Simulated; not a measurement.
# Cost against accuracy in the optics of SnBr2 (model structure)

Settings are changed, step by step, from a base run on SnBr2 (model structure). The cell was made here by substitution or stacking, whether or not such a phase is known.

Method: DFT, PBE, plane-wave PAW, default files, scalar-relativistic, independent-particle optical response without local fields.

## 1. Set-up

The cell holds 3 atoms: 1 Sn and 2 Br. Cell: a = 3.458 Å, b = 3.458 Å, c = 29.985 Å, α = 90.0°, β = 90.0°, γ = 120.0°. All Ti replaced by Sn in a single layer of TiBr2. Vacuum lies along c. The height across the vacuum is the one that the program set for its solve, not the one typed.

## 2. Relaxation

Spectra hang on bond lengths, so the cell is first brought to its minimum.

This step: DFT, PBE, plane-wave PAW, default files, scalar-relativistic, relaxation.

input.yaml

```yaml
crystal:
  lattice:
    - [3.45752975, 0.0, 0.0]
    - [-1.72876488, 2.9943086, 0.0]
    - [0.0, 0.0, 19.246]
  atoms:
    - { symbol: Sn, position: [0.33333333, 0.66666667, 0.5] }
    - { symbol: Br, position: [0.0, 0.0, 0.58034465] }
    - { symbol: Br, position: [0.66666667, 0.33333333, 0.41965535] }
  periodic: [true, true, false]
kpoints:
  mp_grid: { grid: [9, 9, 1] }
scf:
  occupations: { method: fermi_dirac, width: 0.05 }
hamiltonian:
  xc: pbe
  pseudopotentials: { kind: paw }
output:
  forces: true
  stress: true
relax:
  f_tol: 0.02
  max_steps: 50
  cell: {}
```

Run with:

```sh
dft run input.yaml --threads 4 --pin off --max-ram 8192MiB --backend cpu --events-out ev --progress --plain --runs-dir out
```

Numbers of over 12 decimals in the logs are rounded to 6 here.

The log of the run:

```text
[...]
F+E_penalty+E_count = -11592.91443342 eV   max|allowed force component| = 1.363e-2 eV/Å   (the final SCF, on the basis selected at the relaxed cell)
  cell:  # Å, volume = 497.1066 Å³
    - [4.375277, 3.6529944998319363e-9, 0]
    - [-2.187639, 3.789101, 0]
    - [0, 0, 29.9852525356]
  atoms:
    - { symbol: Sn, position: [0.333333, 0.666667, 0.320924] }
    - { symbol: Br, position: [-2.365535489909231e-18, 0, 0.376749] }
    - { symbol: Br, position: [0.666667, 0.333333, 0.265100] }
[key lines of the parts left out:]
SCF converged after 6 iterations
Free energy (F): -11592.914433 eV
Fermi energy:    -5.360045 eV
P = ½ c Tr σ = 0.0442 N/m
```

The job ended after 12 s (4 threads of Intel Xeon 6975P-C (Granite Rapids), shared host; peak memory 0.76 GiB; 38 s of CPU time).

With the open boundary the program solves in a cell lengthened to 30.0 Å along the normal; volumes below are of that cell.

Relaxation path:

```tsv
step	energy less that of the first step (eV)	largest force component (eV/Å)	volume (Å³)
1	0.0000	6.1747	310.43
2	-2.3970	3.4250	320.46
3	-3.9442	0.9821	351.52
4	-4.3915	0.3125	384.52
5	-4.6112	0.0173	418.94
6	-4.6923	0.0782	454.86
7	-4.6943	0.0472	459.94
8	-4.6949	0.0006	459.80
9*	-4.7642	0.0015	459.80
10	-4.7912	0.0076	477.66
11	-4.8026	0.0134	497.11
12*	-4.8033	0.0136	497.11
```

Relaxation steps marked * repeat the geometry before them on a plane-wave basis chosen anew for their cell, so energy and pressure can jump there.

The run keeps the 12 symmetry operations that it works with, so distortions that break them were not tested.

```tsv
cell as run	before	after	change
a (Å)	3.458	4.375	+26.5 %
b (Å)	3.458	4.375	+26.5 %
```

The atoms that moved most (Å, along periodic axes as changes of fractional coordinates times the final cell, across vacuum about the mean position):

```tsv
atom	dx	dy	dz	length
Br2	0.000	0.000	0.128	0.128
Br3	0.000	0.000	-0.128	0.128
```

The relaxed structure:

```xyz
3
Lattice="4.3753 0.0000 0.0000 -2.1876 3.7891 0.0000 0.0000 0.0000 29.9853" Properties=species:S:1:pos:R:3
Sn    0.0000    2.5261    9.6230
Br    0.0000    0.0000   11.2969
Br    2.1876    1.2630    7.9491
```

The relaxation ends with a largest force component of 0.014 eV/Å.

## 3. Spectrum

With the density converged, the vertical transitions are summed over the zone.

This step: DFT, PBE, plane-wave PAW, default files, scalar-relativistic, independent-particle optical response without local fields.

input.yaml

```yaml
crystal:
  lattice:
    - [4.3752771818, 3.7e-09, 0.0]
    - [-2.187638594, 3.7891011862, 0.0]
    - [0.0, 0.0, 18.35]
  atoms:
    - { symbol: Sn, position: [0.3333333333, 0.6666666667, 0.5] }
    - { symbol: Br, position: [0.0, 0.0, 0.591221346] }
    - { symbol: Br, position: [0.6666666667, 0.3333333333, 0.408778654] }
kpoints:
  mp_grid: { grid: [7, 7, 1] }
scf:
  occupations: { method: fixed }
hamiltonian:
  xc: pbe
  pseudopotentials: { kind: paw }
output:
  optics:
    e_range: [0, 15]
    de: 0.05
    sigma: 0.1
    nscf_kmesh: { grid: [12, 12, 1] }
    bands: { spectra_wanted_up_to: 15 }
```

The log of the run:

```text
[...]
Crystal: 3 atoms, lattice volume = 304.213 Å³
Basis set: ecut = 420 eV, 6007 PW (Γ)
Bands: 18, of which v1, the nominal top of the filled ones, is band 14 counted from 1 (13 counted from 0)
[...]
k-points: 8 of 49
[...]
SCF 1 converged in 9 iterations: F = -11592.914527 eV  dr2 = 9.15e-12
[...]
SCF converged after 9 iterations
Free energy (F): -11592.914527 eV
[...]
Fermi energy:    -3.206725 eV
[...]
(head of the table of spectra)
# eps_inf(xx yy zz) = 2.784305 2.784305 2.527620
# eps_inf_bands = all
# eps_inf_summed_bands(xx yy zz) = 2.762003 2.762003 2.505303
# eps_inf_completed(xx yy zz) = 2.784305 2.784305 2.527620
# k_sum = mesh_cells
# eps2_relative_error = 0.0011
# eps_inf_relative_error = 0.0040
# f_sum_n_eff(xx yy zz) = 18.930589 18.930589 18.914733 of n_electrons = 28.000000
# f_sum_n_eff_momentum_only(xx yy zz) = 17.226475 17.226475 17.246805
# n_bands = 69
# n_bands_set_by = photon_energy
# valid_up_to_ev = 20.458126
# evaluated_top_ev = 43.500000
# all_electron_strengths = true
# band_completion = completed
# lanczos_steps = 7
# wanted_up_to_ev = 15.000000
# change_inside_cells = 0.0013 (estimated)
```

It took 12 s on 4 threads; peak memory 1.3 GiB; 44 s of CPU time.

This step gave:

- static polarisability along x: 2.606 Å
- onset (0.5 % absorbance, or the direct gap if higher): 2.909 eV
- strongest absorbance peak: 4.498 eV
- peak absorbance: 21.41 %
- least direct gap on the mesh: 2.711 eV
- bands summed: 69
- spectra valid up to: 20.46 eV
- program's estimate of the k-sum error in Im epsilon: 0.11 %
- electrons in the f-sum: 18.93

Absorbance of the free sheet, E ∥ x or y against photon energy; read off at these points:

```tsv
photon energy (eV)	absorbance of the free sheet, E ∥ x or y (%)
2.50	0
3.00	1.35
3.50	4.17
4.00	15.2
4.50	21.4
5.00	10.4
5.50	12.1
5.60	12.6
6.00	8.72
6.50	1.58
6.85	4.66
7.00	4.11
7.50	2.35
8.00	3.83
8.50	6.33
8.70	12.3
9.00	11.4
9.50	10.3
10.00	7.45
10.50	6.27
11.00	5.22
11.50	5.80
12.00	5.66
12.50	4.58
13.00	4.86
13.50	5.27
14.00	4.09
14.50	3.20
15.00	3.83
```

## 4. Line width, 0.3 eV

The broadening is typed; it stands in for lifetimes and for the finite mesh, and it sets peak heights.

input.yaml, as its differences from that of step 3:

```diff
@@ -20,3 +20,3 @@
     de: 0.05
-    sigma: 0.1
+    sigma: 0.3
     nscf_kmesh: { grid: [12, 12, 1] }
```

The log of the run:

```text
[...]
Crystal: 3 atoms, lattice volume = 304.213 Å³
Basis set: ecut = 420 eV, 6007 PW (Γ)
Bands: 18, of which v1, the nominal top of the filled ones, is band 14 counted from 1 (13 counted from 0)
[...]
k-points: 8 of 49
[...]
SCF 1 converged in 9 iterations: F = -11592.914527 eV  dr2 = 9.15e-12
[...]
SCF converged after 9 iterations
Free energy (F): -11592.914527 eV
[...]
Fermi energy:    -3.206725 eV
[...]
(head of the table of spectra)
# eps_inf(xx yy zz) = 2.787639 2.787639 2.530198
# eps_inf_bands = all
# eps_inf_summed_bands(xx yy zz) = 2.766937 2.766937 2.509522
# eps_inf_completed(xx yy zz) = 2.787639 2.787639 2.530198
# k_sum = mesh_cells
# eps2_relative_error = 0.0072
# eps_inf_relative_error = 0.0040
# f_sum_n_eff(xx yy zz) = 19.287012 19.287012 19.271486 of n_electrons = 28.000000
# f_sum_n_eff_momentum_only(xx yy zz) = 17.426161 17.426161 17.454589
# n_bands = 73
# n_bands_set_by = photon_energy
# valid_up_to_ev = 20.570062
# evaluated_top_ev = 45.900000
# all_electron_strengths = true
# band_completion = completed
# lanczos_steps = 7
# wanted_up_to_ev = 15.000000
# change_inside_cells = 0.0010 (estimated)
```

Run time: 12 s. Hardware: 4 threads; peak memory 1.2 GiB; 43 s of CPU time.

Read-outs, printed or worked out from the files:

| Item | Value |
| --- | --- |
| static polarisability along x | 2.610 Å |
| onset (0.5 % absorbance, or the direct gap if higher) | 2.807 eV |
| strongest absorbance peak | 4.403 eV |
| peak absorbance | 18.28 % |
| bands summed | 73 |
| spectra valid up to | 20.57 eV |
| program's estimate of the k-sum error in Im epsilon | 0.72 % |
| electrons in the f-sum | 19.29 |

The runs together. Table of absorbance of the free sheet by photon energy; read off at these points:

```tsv
photon energy (eV)	base run (%)	line width, 0.3 eV (%)
2.00	0	0
2.50	0	0.0323
3.00	1.35	1.33
3.50	4.17	5.90
4.00	15.2	14.4
4.40	19.7	18.3
4.50	21.4	17.9
5.00	10.4	11.1
5.50	12.1	11.3
5.60	12.6	11.3
6.00	8.72	7.58
6.50	1.58	2.23
6.85	4.66	3.62
7.00	4.11	3.98
7.50	2.35	2.87
8.00	3.83	3.50
8.50	6.33	7.21
8.70	12.3	9.66
9.00	11.4	10.6
9.50	10.3	9.69
10.00	7.45	7.60
10.50	6.27	6.25
11.00	5.22	5.20
11.50	5.80	5.50
12.00	5.66	5.71
12.50	4.58	4.78
13.00	4.86	4.42
13.50	5.27	4.71
14.00	4.09	4.15
14.50	3.20	3.44
15.00	3.83	3.72
```

The static polarisability stays at 2.61 Å, the least direct gap stays at 2.71 eV, the onset goes from 2.91 to 2.81 eV and the strongest peak goes from 4.50 to 4.40 eV, at about the same cost.

## 5. What came out

```
static polarisability along x                         : 2.61 Å
onset (0.5 % absorbance, or the direct gap if higher) : 2.91 eV
strongest absorbance peak                             : 4.50 eV
peak absorbance                                       : 21.4 %
```

What this shows: The static polarisability changes by under 1 % in “line width, 0.3 eV”. In the base run the highest peak of the absorbance is 21.4 % of normally incident light, at 4.50 eV (E ∥ x, up to 15 eV). Excitons and phonon-assisted transitions are missing, and so are local fields; PBE gaps are as a rule too small, which pulls the onset down and the polarisability up. In the base run ε includes the program's bounded estimate of what the bands above those summed add. Spin-orbit coupling is left out although heavy atoms are present. In the base run the cell is 18.4 Å high, and the in-plane polarisability is (ε − 1) times that height over 4π; a run in another cell uses its own height.

[Logs are printed without paths, hosts, clocks, repeated set-up lines and the standing remarks that a program may print on its own settings, such as how far it seeks lower states.]

[Hosts, paths, dates, database ids (printed as entryN), source tags and the programs' standing remarks are cut or masked in the printed files.]
